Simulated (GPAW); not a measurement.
# A GW chain in GPAW: WO3 (P6/mmm), part 2 of 2

Aim: the G0W0 gap of WO3 (P6/mmm) on LDA, step by step.

GPAW 26.7.0; LDA and many-body steps on it, plane waves. Known limits of the many-body steps: not at the basis limit; no spin-orbit coupling; coarse k mesh.

So far. Step 3 (Bands along the symmetry lines): The gap is 0.484 eV, as in the run before at this level. Step 4 (Empty states on the mesh, 3×3×4 mesh, 418 bands): On this mesh the gap is 0.484 eV.

## Step 5: Screening and self-energy, 3×3×4 mesh, 408 bands, screening to 100 eV

Now the one-shot GW correction: screening in the RPA, then the self-energy of the levels asked for.

This step: G0W0 on LDA, plane waves, PAW.

The input, run.py:

```python
import json
import numpy as np
from gpaw.mpi import world
from gpaw.response.g0w0 import G0W0

gw = G0W0('full.gpw',
    filename='gw',
    kpts=[0, 2],
    bands=(46, 50),
    ecut=100,
    nbands=408,
    integrate_gamma='WS',
    ppa=True)
gw.calculate()
res = {mode: {k: v for k, v in r.items() if k != 'sigma_eskwn'}
       for mode, r in gw.all_results.items()}

if world.rank == 0:
    with open('result.json', 'w') as f:
        json.dump(res, f, default=lambda x: x.tolist())
```

Command:

```console
mpirun -n 8 gpaw python run.py
```

Numbers of over 12 decimals in the logs are rounded to 6 here.

Output:

```text
Using integrator: PointIntegrator
FrequencyGridDescriptor(from 0.000+0.000j to 0.000+27.211j eV, 2 points)
Nonperiodic BCs:  [False False False]
Using integrator: PointIntegrator
FrequencyGridDescriptor(from 0.000+0.000j to 0.000+27.211j eV, 2 points)
Nonperiodic BCs:  [False False False]
  ___  _ _ _
 |   || | | |
 | | || | | |
 |__ ||_____|
 |___|

BZ k-points: Symmetries present (total): 24

  [... matrices ...]
36 k-points: 3 x 3 x 4 Monkhorst-Pack grid + [0.000000,0.000000,1/8]
9 k-points in the irreducible part of the Brillouin zone
       k-points in crystal coordinates                weights
   0:     0.00000000    0.00000000    0.00000000          1/36
   1:     0.00000000    0.00000000    0.25000000          2/36
   2:     0.00000000    0.00000000    0.50000000          1/36
   3:     0.33333333    0.00000000    0.00000000          6/36
   4:     0.33333333    0.00000000    0.25000000         12/36
   5:     0.33333333    0.00000000    0.50000000          6/36
   6:     0.33333333    0.33333333    0.00000000          2/36
   7:     0.33333333    0.33333333    0.25000000          4/36
   8:     0.33333333    0.33333333    0.50000000          2/36

Distributing spins, k-points and bands (1 x 2 x 4) over 8 processes
Number of blocks: 1

Quasi particle states:
k-points (IBZ indices): [0, 2]
Band range: (46, 50)
  [... matrices ...]
Computational parameters:
Plane wave cut-off: 100 eV
Number of bands: 408
Coulomb cutoff: None
Broadening: 0.1 eV

fxc modes: GW
Kernel: RPA
Using Godby-Needs plasmon-pole approximation:
  Fitting energy: i*E0, E0 = 1.000 Hartree
Summing all q:

Calculating screened Coulomb potential
No Coulomb truncation
FrequencyGridDescriptor(from 0.000+0.000j to 0.000+27.211j eV, 2 points)
Removing empty qpoint cache files...

Calculating chi0 body with:
    Ground state adapter containing:
    Number of spins: 1
    Number of kpoints: 36
    Number of irreducible kpoints: 9
    Number of completely occupied states: 48
    Number of partially occupied states: 48
    Occupied states memory: 31.0078125 M / cpu

    Linear response parametrization:
    q_c: [0.0, 0.0, 0.0]
    Number of frequency points: 2
    Planewave cutoff: 100.0
    Number of bands: 408
    Number of planewaves: 397
    Broadening (eta): 1e-06
    comm.size: 8
    kncomm.size: 8
    blockcomm.size: 1

    Memory estimate of potentially large arrays:
        chi0_wGG: 4.809845 M / cpu
Integrating chi0 body.

Symmetries of q_c:
    Direct symmetries (Uq -> q): 24
    Indirect symmetries (TUq -> q): 0
In total 24 allowed symmetries.

  [... matrices ...]
9 groups of equivalent kpoints. 75.0% reduction.

Integral kind: response function
Integrating chi0 head and wings.

Symmetries of q_c:
    Direct symmetries (Uq -> q): 24
    Indirect symmetries (TUq -> q): 0
In total 24 allowed symmetries.

  [... matrices ...]
9 groups of equivalent kpoints. 75.0% reduction.

Integral kind: response function wings

Calculating chi0 body with:
    Ground state adapter containing:
    Number of spins: 1
    Number of kpoints: 36
    Number of irreducible kpoints: 9
    Number of completely occupied states: 48
    Number of partially occupied states: 48
    Occupied states memory: 31.0078125 M / cpu

    Linear response parametrization:
[... the further q-points ...]

Results:
f:      Occupation numbers
eps:     KS-eigenvalues [eV]
vxc:     KS vxc [eV]
exx:     Exact exchange [eV]
sigma:   Self-energies [eV]
dsigma:  Self-energy derivatives
Z:       Renormalization factors
qp:      QP-energies [eV]

k-point 0 (0): (0.000, 0.000, 0.000)                GW
band       f     eps     vxc     exx   sigma  dsigma       Z      qp
                                                                   GW
  46   1.000   1.002 -20.920 -25.514   4.762  -0.347   0.743   1.127
  47   1.000   1.002 -20.920 -25.514   4.762  -0.347   0.743   1.127
  48   0.000   2.396 -20.489 -15.586  -3.422  -0.242   0.805   3.588
  49   0.000   2.517 -20.694 -15.682  -3.500  -0.243   0.805   3.734

k-point 1 (2): (0.000, 0.000, 0.500)                GW
band       f     eps     vxc     exx   sigma  dsigma       Z      qp
                                                                   GW
  46   1.000   1.911 -21.493 -26.176   4.958  -0.351   0.740   2.115
  47   1.000   1.911 -21.493 -26.176   4.958  -0.351   0.740   2.115
  48   0.000   4.310 -22.550 -17.507  -3.283  -0.273   0.785   5.691
  49   0.000   4.310 -22.550 -17.507  -3.283  -0.273   0.785   5.691
```

Elapsed: 6.3 min, on 8 MPI ranks of AMD EPYC 7B13 (Zen 3), shared host; peak memory 6.7 GiB.

Numbers from this step:

```
G0W0 gap on the points computed              : 1.474 eV
least direct G0W0 gap on the computed points : 2.461 eV
Z at the valence top                         : 0.7404
Z at the conduction bottom                   : 0.8051
starting gap on the mesh                     : 0.4842 eV
k of the valence top                         : 0, 0, 0.5
k of the conduction bottom                   : 0, 0, 0
```

The gap on the mesh goes from 0.48 eV to 1.47 eV, a correction of +0.99 eV.

Limits: finite bands, cutoff and mesh; no spin-orbit coupling; coarse k mesh. v1 is the top filled band, c1 the lowest empty one. Levels before and after the correction, in eV, zero at the valence-band top of each column:

```csv
,conduction bottom,valence top
Kohn-Sham,0.48,0.00
G0W0,1.47,0.00
```

|  | level | energy (eV) |
| --- | --- | --- |
| Kohn-Sham | Γ v2-v1 | -0.909 |
| Kohn-Sham | Γ c1 | 0.484 |
| Kohn-Sham | Γ c2 | 0.606 |
| Kohn-Sham | (0 0 0.5) v2-v1 | 0.000 |
| Kohn-Sham | (0 0 0.5) c1-c2 | 2.398 |
| G0W0 | Γ v2-v1 | -0.988 |
| G0W0 | Γ c1 | 1.474 |
| G0W0 | Γ c2 | 1.620 |
| G0W0 | (0 0 0.5) v2-v1 | 0.000 |
| G0W0 | (0 0 0.5) c1-c2 | 3.577 |

## Step 6: Where the time went

Times are wall times on 8 MPI ranks of AMD EPYC 7B13 (Zen 3), shared host, good to a factor of about two.

```csv
step,time,share,memory (GiB)
ground state,20 s,3 %,1.7
bands along the symmetry lines,65 s,11 %,2.8
empty states on the mesh,2.4 min,24 %,2.3
screening and self-energy,6.3 min,62 %,6.7
```

## Step 7: Outcome

* LDA gap: 0.48 eV, indirect
* G0W0 gap on the mesh: 1.47 eV
* GW settings: 3×3×4 mesh, 408 bands, screening to 100 eV, Godby-Needs plasmon pole
* known limits: not at the basis limit; no spin-orbit coupling; coarse k mesh

In words: G0W0 moves the gap on the mesh from 0.48 eV to 1.47 eV (+0.99 eV), with Z of 0.74 and 0.81 at the edges. Only 2 of the mesh's irreducible points were corrected, so a valley elsewhere could overtake. The dearest step here is «screening and self-energy». Bands and cutoff are finite, so the gap is not at the basis limit. The miss can reach some tenths of an eV and take either sign; the mesh is an error of its own. These stock PAW sets were not made for GW; the filled d or f shell of W lies in the frozen core, which bears on start and correction. In the G0W0 run levels were corrected at 2 k points alone, so a gap called «on the mesh» is the least over those, and an edge elsewhere would be missed. The 3×3×4 mesh is coarse for this cell, which bears on the long-range parts of exchange and screening. The many-body steps are scalar-relativistic: spin-orbit coupling is not in them.

[Paths, hosts, dates, memory and timing lines, banners, echoed tables and standing remarks are left out of the program output.]

[Logs are printed without paths, hosts, clocks, repeated set-up lines and the standing remarks that a program may print on its own settings, such as how far it seeks lower states.]

[Runs of the session that timed out or met a known fault of the program may be left out.]

[Hosts, paths, dates, database ids (printed as entryN), source tags and the programs' standing remarks are cut or masked in the printed files.]
